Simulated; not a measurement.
## Li_i (8-fold void) in LiF (Fm-3m), charge 0

One charge state (0) of a self-interstitial in LiF (Fm-3m), run in a cell of 54 host atoms with 1 Li put in.

Program: an electronic-structure code. Level of theory: plane-wave PAW DFT, PBEsol; relaxation and single points of a defect supercell. Results are calculated unless marked as measured.

## 1. The structure

The cell holds 55 atoms: 28 Li and 27 F. Its edges and angles: a = 8.499 Å, b = 8.499 Å, c = 8.499 Å, α = 60.0°, β = 60.0°, γ = 60.0°. It derives from LiF (space group Fm-3m). Nearest the centre at fractional (0.083, 0.750, 0.750): Li55 at 0.00 Å, Li17 at 1.73 Å, F54 at 1.73 Å, F16 at 1.73 Å, F12 at 1.73 Å, Li5 at 1.73 Å, Li13 at 1.73 Å, Li35 at 1.73 Å.

Coordinates:

```xyz
55
Lattice="0.0000 6.0099 6.0099 6.0099 0.0000 6.0099 6.0099 6.0099 0.0000" Properties=species:S:1:pos:R:3 pbc="T T T"
Li    0.0000    0.0000    0.0000
F     2.0033    2.0033    2.0033
Li    2.0033    2.0033    0.0000
F     4.0066    4.0066    2.0033
Li    4.0066    4.0066    0.0000
F     6.0099    6.0099    2.0033
Li    2.0033    0.0000    2.0033
F     4.0066    2.0033    4.0066
Li    4.0066    2.0033    2.0033
F     6.0099    4.0066    4.0066
Li    6.0099    4.0066    2.0033
F     8.0132    6.0099    4.0066
Li    4.0066    0.0000    4.0066
F     6.0099    2.0033    6.0099
Li    6.0099    2.0033    4.0066
F     8.0132    4.0066    6.0099
Li    8.0132    4.0066    4.0066
F    10.0165    6.0099    6.0099
Li    0.0000    2.0033    2.0033
F     2.0033    4.0066    4.0066
Li    2.0033    4.0066    2.0033
F     4.0066    6.0099    4.0066
Li    4.0066    6.0099    2.0033
F     6.0099    8.0132    4.0066
Li    2.0033    2.0033    4.0066
F     4.0066    4.0066    6.0099
Li    4.0066    4.0066    4.0066
F     6.0099    6.0099    6.0099
Li    6.0099    6.0099    4.0066
F     8.0132    8.0132    6.0099
Li    4.0066    2.0033    6.0099
F     6.0099    4.0066    8.0132
Li    6.0099    4.0066    6.0099
F     8.0132    6.0099    8.0132
Li    8.0132    6.0099    6.0099
F    10.0165    8.0132    8.0132
Li    0.0000    4.0066    4.0066
F     2.0033    6.0099    6.0099
Li    2.0033    6.0099    4.0066
F     4.0066    8.0132    6.0099
Li    4.0066    8.0132    4.0066
F     6.0099   10.0165    6.0099
Li    2.0033    4.0066    6.0099
F     4.0066    6.0099    8.0132
Li    4.0066    6.0099    6.0099
F     6.0099    8.0132    8.0132
Li    6.0099    8.0132    6.0099
F     8.0132   10.0165    8.0132
Li    4.0066    4.0066    8.0132
F     6.0099    6.0099   10.0165
Li    6.0099    6.0099    8.0132
F     8.0132    8.0132   10.0165
Li    8.0132    8.0132    8.0132
F    10.0165   10.0165   10.0165
Li    9.0148    5.0082    5.0082
```

The host's dielectric constants go in as inputs: 2.09 for the electrons alone, 9.46 with the ions, from a response run on this crystal (DFPT, PBEsol) at that run's own cell.

The cell's shortest repeat is 8.5 Å.

Spin is on, and the cell's moment is fixed at 1 μB.

## 2. Relaxation, PBEsol

Random displacements of about 0.05 Å break the site symmetry at the start, so that the relaxation can reach a distorted minimum if there is one. Forces are taken at one point at (¼, ¼, ¼). The electron count is odd, so at least one spin is unpaired; this run locks the moment at 1 μB.

q0_M1.relax/input.yaml

```yaml
crystal:
  lattice:
    - [0.0, 2.00329385, 2.00329385]
    - [2.00329385, 0.0, 2.00329385]
    - [2.00329385, 2.00329385, 0.0]
  atoms:
    - { symbol: Li, position: [0.0, 0.0, 0.0] }
    - { symbol: F, position: [0.5, 0.5, 0.5] }
  supercell: [3, 3, 3]
  defects: [{ interstitial: { symbol: Li, position: [0.083333, 0.75, 0.75] } }]
basis:
  ecutwfc: 420
  xc_grid: 2
hamiltonian:
  xc: pbesol
  pseudopotentials: { kind: paw, paw: { folder: soft_1 }, xc_functional: pbe }
kpoints:
  mp_grid: { grid: [1, 1, 1], shift: [0.25, 0.25, 0.25] }
magnetization:
  spin_polarized: true
  initial_magnetization: 1
  spin_locking: { lock_magnetization: hard }
scf:
  occupations: { method: fixed }
  max_iter: 100
output:
  forces: true
  charged_corrections: { epsilon: 2.09, static_epsilon: 9.46 }
relax:
  f_tol: 0.02
  max_steps: 80
  random_displacement: { amplitude: 0.05, seed: 2153 }
checkpoint:
  write: "../q0_M1.relax.run"
  compress: false
  write_wavefunctions: true
  write_every: 100000
```

Started as:

```console
$ dft run input.yaml --threads 4 --pin off --max-ram 7536MiB --backend cpu --events-out ev --progress --plain --runs-dir out
```

Numbers of over 12 decimals in the logs are rounded to 6 here.

Output:

```text
[... repeated set-up lines and file paths are left out, and long positions are rounded to six places ...]
Engine: dft, x86_64-unknown-linux-gnu
Pseudopotentials: kind: paw
Pseudopotential: Li, paw, valence charge 3, recommended cutoff 420 eV (normal), soft_1/Li.paw
Pseudopotential: F, paw, valence charge 7, recommended cutoff 420 eV (normal), soft_1/F.paw
Functional definition: PBEsol
  exchange = pbesol_x
  correlation = pbesol_c
Crystal: 55 atoms, lattice volume = 434.138 Å³
Basis set: ecut = 420 eV, 8441 PW (Γ), exchange–correlation on 120×120×120 points (8 copies of the dense FFT grid, shifted against one another)
Bands: 192, of which v1, the nominal top of the filled ones, is band 137 counted from 1 (136 counted from 0)
Symmetry: 1 space group operations
k-points: 1
Non-local potential: Li, projectors of the file, l = 0: 3, l = 1: 2, l = 2: 1
Non-local potential: F, projectors of the file, l = 0: 2, l = 1: 2, l = 2: 1
PAW form: soft (Blöchl's): semilocal exchange-correlation on the pseudo side does not see the compensation charge
PAW frozen core: F, regenerated for the run's functional, and the local potential with it (the file was generated under x = pbe(κ = 0.804, μ = 0.219515), c = pbe(β = 0.066725))
PAW one-centre angular grid: Li, 110 points (default); XC on 64 Gauss nodes
PAW one-centre angular grid: F, 110 points (default); XC on 64 Gauss nodes
Initial density: superposition of atomic densities (chi_scale 0.1, normalization cell, long waves kept (reshape's long-wave potential 0.26 eV rms))
Starting moments: Σ|m| = 1 μB on 55 of 55 sites
Initial wavefunctions: pseudopotential atomic-orbital guess
Functional: x = pbesol(κ = 0.804, μ = 0.123457), c = pbesol(β = 0.046)
SCF iter   1: F=—  HF=-27371.854877 eV  |F-HF|=—  |Δ(HF+E_count)|=         —  Δρ=3.55e-2 (↑3.32e-2 ↓3.55e-2)  dr2=1.45e1  dr2_m=4.50e-2  M=1.000 μB ∫|m|=1.002 μB  β_m=0.30  ethr=3.10e-3  ⟨swp⟩=5.0  Hψ=1388  notcnv=0  defer=100
preconditioner: auto → Resta (q_TF=auto, 2.525 Å⁻¹)  ε∞=3.3  [insulator: Δε(μ)=0.650 eV  Ē_g=14.975 eV  n_scr=112 (ndim 8)  ℏωp=22.8 eV  f_vac=0.000  ε∞_Penn≈3.3]
spin=Collinear: Resta preconditioning applied to the charge; magnetization (m = ρ↑ − ρ↓) channel mixes plain (no charge-response kernel on spin).
SCF iter   2: F=—  HF=-27371.169393 eV  |F-HF|=—  |Δ(HF+E_count)|=   6.85e-1  Δρ=2.34e-2 (↑2.11e-2 ↓2.34e-2)  dr2=5.85e0  dr2_m=1.43e-2  M=1.000 μB ∫|m|=1.006 μB  β_m=0.53  ethr=3.10e-3  ⟨swp⟩=2.0  Hψ=409  notcnv=0  defer=102
SCF iter   3: F=—  HF=-27372.089292 eV  |F-HF|=—  |Δ(HF+E_count)|=   9.20e-1  Δρ=7.31e-3 (↑6.71e-3 ↓7.31e-3)  dr2=6.26e-1  dr2_m=1.44e-3  M=1.000 μB ∫|m|=1.021 μB  β_m=0.61  ethr=2.14e-3  ⟨swp⟩=2.5  Hψ=527  notcnv=0  defer=101
SCF iter   4: F=—  HF=-27372.128183 eV  |F-HF|=—  |Δ(HF+E_count)|=   3.89e-2  Δρ=1.26e-3 (↑1.26e-3 ↓1.23e-3)  dr2=1.58e-2  dr2_m=2.85e-4  M=1.000 μB ∫|m|=1.032 μB  β_m=0.78  ethr=2.29e-4  ⟨swp⟩=2.5  Hψ=516  notcnv=0  defer=106
SCF iter   5: F=—  HF=-27372.145307 eV  |F-HF|=—  |Δ(HF+E_count)|=   1.71e-2  Δρ=6.08e-4 (↑6.08e-4 ↓5.83e-4)  dr2=3.30e-3  dr2_m=1.08e-5  M=1.000 μB ∫|m|=1.033 μB  β_m=0.71  ethr=5.80e-6  ⟨swp⟩=2.5  Hψ=568  notcnv=0  defer=107
SCF iter   6: F=—  HF=-27372.145814 eV  |F-HF|=—  |Δ(HF+E_count)|=   5.07e-4  Δρ=1.23e-4 (↑1.23e-4 ↓1.23e-4)  dr2=1.29e-4  dr2_m=1.85e-6  M=1.000 μB ∫|m|=1.033 μB  β_m=0.73  ethr=1.21e-6  ⟨swp⟩=2.0  Hψ=556  notcnv=0  defer=107
SCF iter   7: F=—  HF=-27372.145921 eV  |F-HF|=—  |Δ(HF+E_count)|=   1.07e-4  Δρ=2.61e-5 (↑2.61e-5 ↓2.49e-5)  dr2=5.49e-6  dr2_m=3.39e-7  M=1.000 μB ∫|m|=1.034 μB  β_m=0.86  ethr=4.73e-8  ⟨swp⟩=2.0  Hψ=473  notcnv=0  defer=107
SCF iter   8: F=-27372.145933 eV  HF=-27372.145934 eV  |F-HF|=2.27e-7  |Δ(HF+E_count)|=   1.24e-5  Δρ=7.09e-6 (↑7.09e-6 ↓6.45e-6)  dr2=5.19e-7  dr2_m=8.73e-9  M=1.000 μB ∫|m|=1.034 μB  ethr=2.01e-9  ⟨swp⟩=3.0  Hψ=843  notcnv=0
SCF 1 converged in 8 iterations: F = -27372.145933 eV  dr2 = 5.19e-7
  greatest PAW one-centre occupation: 1.001 electrons in one spin orbital (limit 2), on the Li atom at site 54 (counted from 0), in its partial waves of l = 0
relax step   1: F+E_penalty+E_count = -27372.14593332 eV  Δ(F+E_penalty+E_count) = +0.000e0 eV  max|allowed force component| = 2.286e0 eV/Å  Δτ_max = 0.0000 Å  (8 SCF iters, dr2 threshold 1.00e-5 eV, accepted)
[... the SCF cycles and remarks between the steps are left out from here to the last step ...]
relax step   2: F+E_penalty+E_count = -27373.35210113 eV  Δ(F+E_penalty+E_count) = -1.206e0 eV  max|allowed force component| = 1.643e0 eV/Å  Δτ_max = 0.0954 Å  (5 SCF iters, dr2 threshold 1.00e-4 eV, accepted)
relax step   3: F+E_penalty+E_count = -27374.66653301 eV  Δ(F+E_penalty+E_count) = -1.314e0 eV  max|allowed force component| = 6.523e-1 eV/Å  Δτ_max = 0.2000 Å  (6 SCF iters, dr2 threshold 1.00e-4 eV, accepted)
relax step   4: F+E_penalty+E_count = -27374.96522742 eV  Δ(F+E_penalty+E_count) = -2.987e-1 eV  max|allowed force component| = 2.039e-2 eV/Å  Δτ_max = 0.1664 Å  (6 SCF iters, dr2 threshold 6.71e-5 eV, accepted)
relax step   5: F+E_penalty+E_count = -27374.96523055 eV  Δ(F+E_penalty+E_count) = -3.130e-6 eV  max|allowed force component| = 2.053e-2 eV/Å  Δτ_max = 0.0000 Å  (4 SCF iters, accepted)
SCF iter   1: F=—  HF=-27374.964802 eV  |F-HF|=—  |Δ(HF+E_count)|=         —  Δρ=4.99e-4 (↑4.59e-4 ↓4.99e-4)  dr2=1.19e-3  dr2_m=1.65e-5  M=1.000 μB ∫|m|=1.032 μB  β_m=0.30  ethr=1.00e-5  ⟨swp⟩=5.0  Hψ=679  notcnv=0  defer=107
SCF iter   2: F=—  HF=-27374.965100 eV  |F-HF|=—  |Δ(HF+E_count)|=   2.98e-4  Δρ=3.53e-4 (↑3.22e-4 ↓3.53e-4)  dr2=6.03e-4  dr2_m=8.28e-6  M=1.000 μB ∫|m|=1.032 μB  β_m=0.65  ethr=4.34e-7  ⟨swp⟩=1.0  Hψ=400  notcnv=0  defer=105
SCF iter   3: F=—  HF=-27374.965435 eV  |F-HF|=—  |Δ(HF+E_count)|=   3.35e-4  Δρ=5.76e-5 (↑5.41e-5 ↓5.76e-5)  dr2=3.79e-5  dr2_m=1.34e-7  M=1.000 μB ∫|m|=1.032 μB  β_m=0.59  ethr=2.21e-7  ⟨swp⟩=2.0  Hψ=507  notcnv=0  defer=95
SCF iter   4: F=—  HF=-27374.966019 eV  |F-HF|=—  |Δ(HF+E_count)|=   5.84e-4  Δρ=1.57e-5 (↑1.56e-5 ↓1.57e-5)  dr2=2.12e-6  dr2_m=5.87e-8  M=1.000 μB ∫|m|=1.032 μB  β_m=0.80  ethr=1.39e-8  ⟨swp⟩=2.0  Hψ=493  notcnv=0  defer=94
SCF iter   5: F=—  HF=-27374.966020 eV  |F-HF|=—  |Δ(HF+E_count)|=   6.87e-7  Δρ=3.38e-6 (↑2.84e-6 ↓3.38e-6)  dr2=1.15e-7  dr2_m=1.33e-9  M=1.000 μB ∫|m|=1.032 μB  β_m=0.82  ethr=7.76e-10  ⟨swp⟩=2.0  Hψ=553  notcnv=0  defer=94
SCF iter   6: F=-27374.966020 eV  HF=-27374.966020 eV  |F-HF|=2.83e-8  |Δ(HF+E_count)|=   2.33e-8  Δρ=2.05e-6 (↑2.05e-6 ↓1.93e-6)  dr2=3.84e-8  dr2_m=2.22e-10  M=1.000 μB ∫|m|=1.032 μB  ethr=3.66e-11  ⟨swp⟩=3.0  Hψ=828  notcnv=0
SCF 6 converged in 6 iterations: F = -27374.966020 eV  dr2 = 3.84e-8
relax step   6: F+E_penalty+E_count = -27374.96601968 eV  Δ(F+E_penalty+E_count) = -7.891e-4 eV  max|allowed force component| = 1.109e-2 eV/Å  Δτ_max = 0.0109 Å  (6 SCF iters, accepted)
NSCF: frozen V_eff on 1 k-points
the band table was solved once a step of the walk had ended and its energy, with any forces and stress, was formed, with the checks that follow a solve (1824 applications of the Hamiltonian). They found nothing against the state; [...]
SCF converged after 6 iterations
Stability checked in part: among states of this total moment the steps that led to this state did not find it unstable. No probe was made; neither looks for a lower state of another moment (fixed_total_moment; see scf.lower_state_search)
Magnetization: 1.0000 μB (137.0000 up, 136.0000 down)
Absolute magnetization: 1.0357 μB (∫|ρ↑−ρ↓|, with the PAW one-centre terms)
Spin contamination: 0.0005 ħ² per cell (⟨S²⟩ above its minimum at these occupations)
Per-site moments (μB) at R_I (Å): [(0.00544865, 0.818505), (0.00229653, 0.818792), (0.00582002, 0.818791), [... 52 left out ...]
Free energy (F): -27374.966020 eV
Harris-Foulkes:  -27374.966020 eV  (|F-HF|=2.83e-8)
Internal energy: -27374.966020 eV  (E = F + TS)
E sigma→0 (E₀):  -27374.966020 eV
Fermi energy:    10.171179 (↑ 10.171179, ↓ 1.074743) eV
--- Per-component energies (eV) ---
  E_band       = -3186.180990
  E_kinetic    = 5857.551039
  E_local      = -17550.391572  (includes V_loc(G=0)·N_el)
  E_nonlocal   = 1821.503551
  E_hartree    = 6063.932969
  E_xc         = -2331.424246
  E_vxc        = -3012.356941  (∫ρ·V_xc dr)
  E_paw        = -5988.025712  (= ΣΔE_a)
  E_vpaw       = -2430.370942  (= ΣTr[D̂ρ^β])
  E_aug_tail   = 0.026572  (compensation charges beyond the density's cutoff)
  E_ewald      = -15249.284572
  E_core_change = 1.145952  (= ΣΔE_core)
  E_smearing   = -0.000000  (= −TS)
  E_closure    = -0.000000  (closes the sum)
  Σ components = -27374.966020   (vs F -27374.966020, Δ=0.00e0)
--- Forces (eV/Å), atoms counted from 1 ---
  atom   1  Li    -0.00485951    -0.00052267    -0.00187791
  atom   2  F     -0.00806583    -0.00022104    -0.00097739
  [... 2 atoms left out ...]
  atom   5  Li    -0.00177908     0.00150784    -0.00011987
  [... 6 atoms left out ...]
  atom  12  F     -0.00261681     0.00184031    -0.00359644
  atom  13  Li    -0.00246067    -0.00024160     0.00006707
  [... 2 atoms left out ...]
  atom  16  F     -0.00025690    -0.00347051     0.00301483
  atom  17  Li    -0.00214797     0.00061281     0.00074575
  atom  18  F      0.00697262     0.00083027     0.00490348
  [... 16 atoms left out ...]
  atom  35  Li    -0.00135879    -0.00140688    -0.00287684
  [... 12 atoms left out ...]
  atom  48  F      0.00408931     0.00559975    -0.00670030
  [... 5 atoms left out ...]
  atom  54  F      0.00578252    -0.00432053    -0.00265494
  atom  55  Li    -0.00171428     0.00386893     0.00122957
  max |Σ_I F_I| component: 1.60e-5 eV/Å
--- Band table (eV) ---
  k-point 0 ↑: bands = ["-39.3849", "-39.2681", "-39.2620", "-39.2598", [... 184 left out ...] "18.3415", "18.3677", "18.8823", "19.2084"]
  k-point 0 ↓: bands = ["-39.3521", "-39.2360", "-39.2309", "-39.2290", [... 184 left out ...] "18.4713", "18.4757", "18.9981", "19.3368"]
--- Relaxed structure (6 steps of the walk, 6 accepted, 0 SCFs on fresh bases) ---
  F+E_penalty+E_count = -27374.96601968 eV   max|allowed force component| = 1.109e-2 eV/Å
  atoms:
    - { symbol: Li, position: [0.000331, 0.001500, 0.000925] }
    - { symbol: F, position: [0.166830, 0.166862, 0.166183] }
    [... 2 atoms left out ...]
    - { symbol: Li, position: [-0.018228, 0.055817, 0.647393] }
    [... 6 atoms left out ...]
    - { symbol: F, position: [0.168407, 0.497351, 0.833912] }
    - { symbol: Li, position: [-0.018071, 0.648090, 0.054919] }
    [... 2 atoms left out ...]
    - { symbol: F, position: [0.168441, 0.834463, 0.496534] }
    - { symbol: Li, position: [-0.018896, 0.647624, 0.646954] }
    - { symbol: F, position: [0.167889, 0.833534, 0.833215] }
    [... 16 atoms left out ...]
    - { symbol: Li, position: [0.389194, 0.648178, 0.647666] }
    [... 12 atoms left out ...]
    - { symbol: F, position: [0.831027, 0.497302, 0.832494] }
    [... 5 atoms left out ...]
    - { symbol: F, position: [0.830940, 0.834425, 0.833907] }
    - { symbol: Li, position: [0.083254, 0.749781, 0.748901] }
```

Wall time 35 s (4 threads of Intel Xeon Platinum 8375C at 2.90GHz (Ice Lake), shared host); peak memory 1.3 GiB; 2.1 min of CPU time.

Step by step:

```
step  energy less that of the first step (eV)  largest force component (eV/Å)
   1                                   0.0000                          2.2860
   2                                  -1.2062                          1.6429
   3                                  -2.5206                          0.6523
   4                                  -2.8193                          0.0204
   5                                  -2.8193                          0.0205
   6                                  -2.8201                          0.0111
```

The atoms that moved most (Å, from the sites as typed, ahead of the random displacement, the mean shift of all atoms taken out):

```
atom      dx      dy      dz  length
Li17  -0.229  -0.230  -0.230   0.398
 Li5   0.224  -0.224   0.224   0.388
Li13   0.223   0.223  -0.222   0.386
Li35  -0.221   0.223   0.223   0.385
 F52  -0.018  -0.032  -0.017   0.041
 F48  -0.017  -0.017  -0.032   0.040
 F10  -0.031  -0.018  -0.017   0.040
  F4   0.018  -0.015   0.031   0.039
```

The largest force component ends at 0.0111 eV/Å, within the tolerance of 0.02 eV/Å. The energy fell by 2.82 eV, counted from the randomly displaced start.

Neighbours of Li55 at the end:

```
atom  distance (Å)
 F54         1.751
 F16         1.751
 F12         1.752
 F18         1.754
Li35         2.123
Li13         2.124
 Li5         2.124
Li17         2.125
```

(Part 1 of 2 ends here.)

[Logs are printed without paths, hosts, clocks, repeated set-up lines and the standing remarks that a program may print on its own settings, such as how far it seeks lower states.]

[Hosts, paths, dates, database ids (printed as entryN), source tags and the programs' standing remarks are cut or masked in the printed files.]

[A defect's name tells the site on which it was built; relaxed atoms can leave that site.]

[For some hosts the program warned that the k-mesh of the response run may be too coarse for force constants and the static dielectric constant; such warnings are not shown here.]
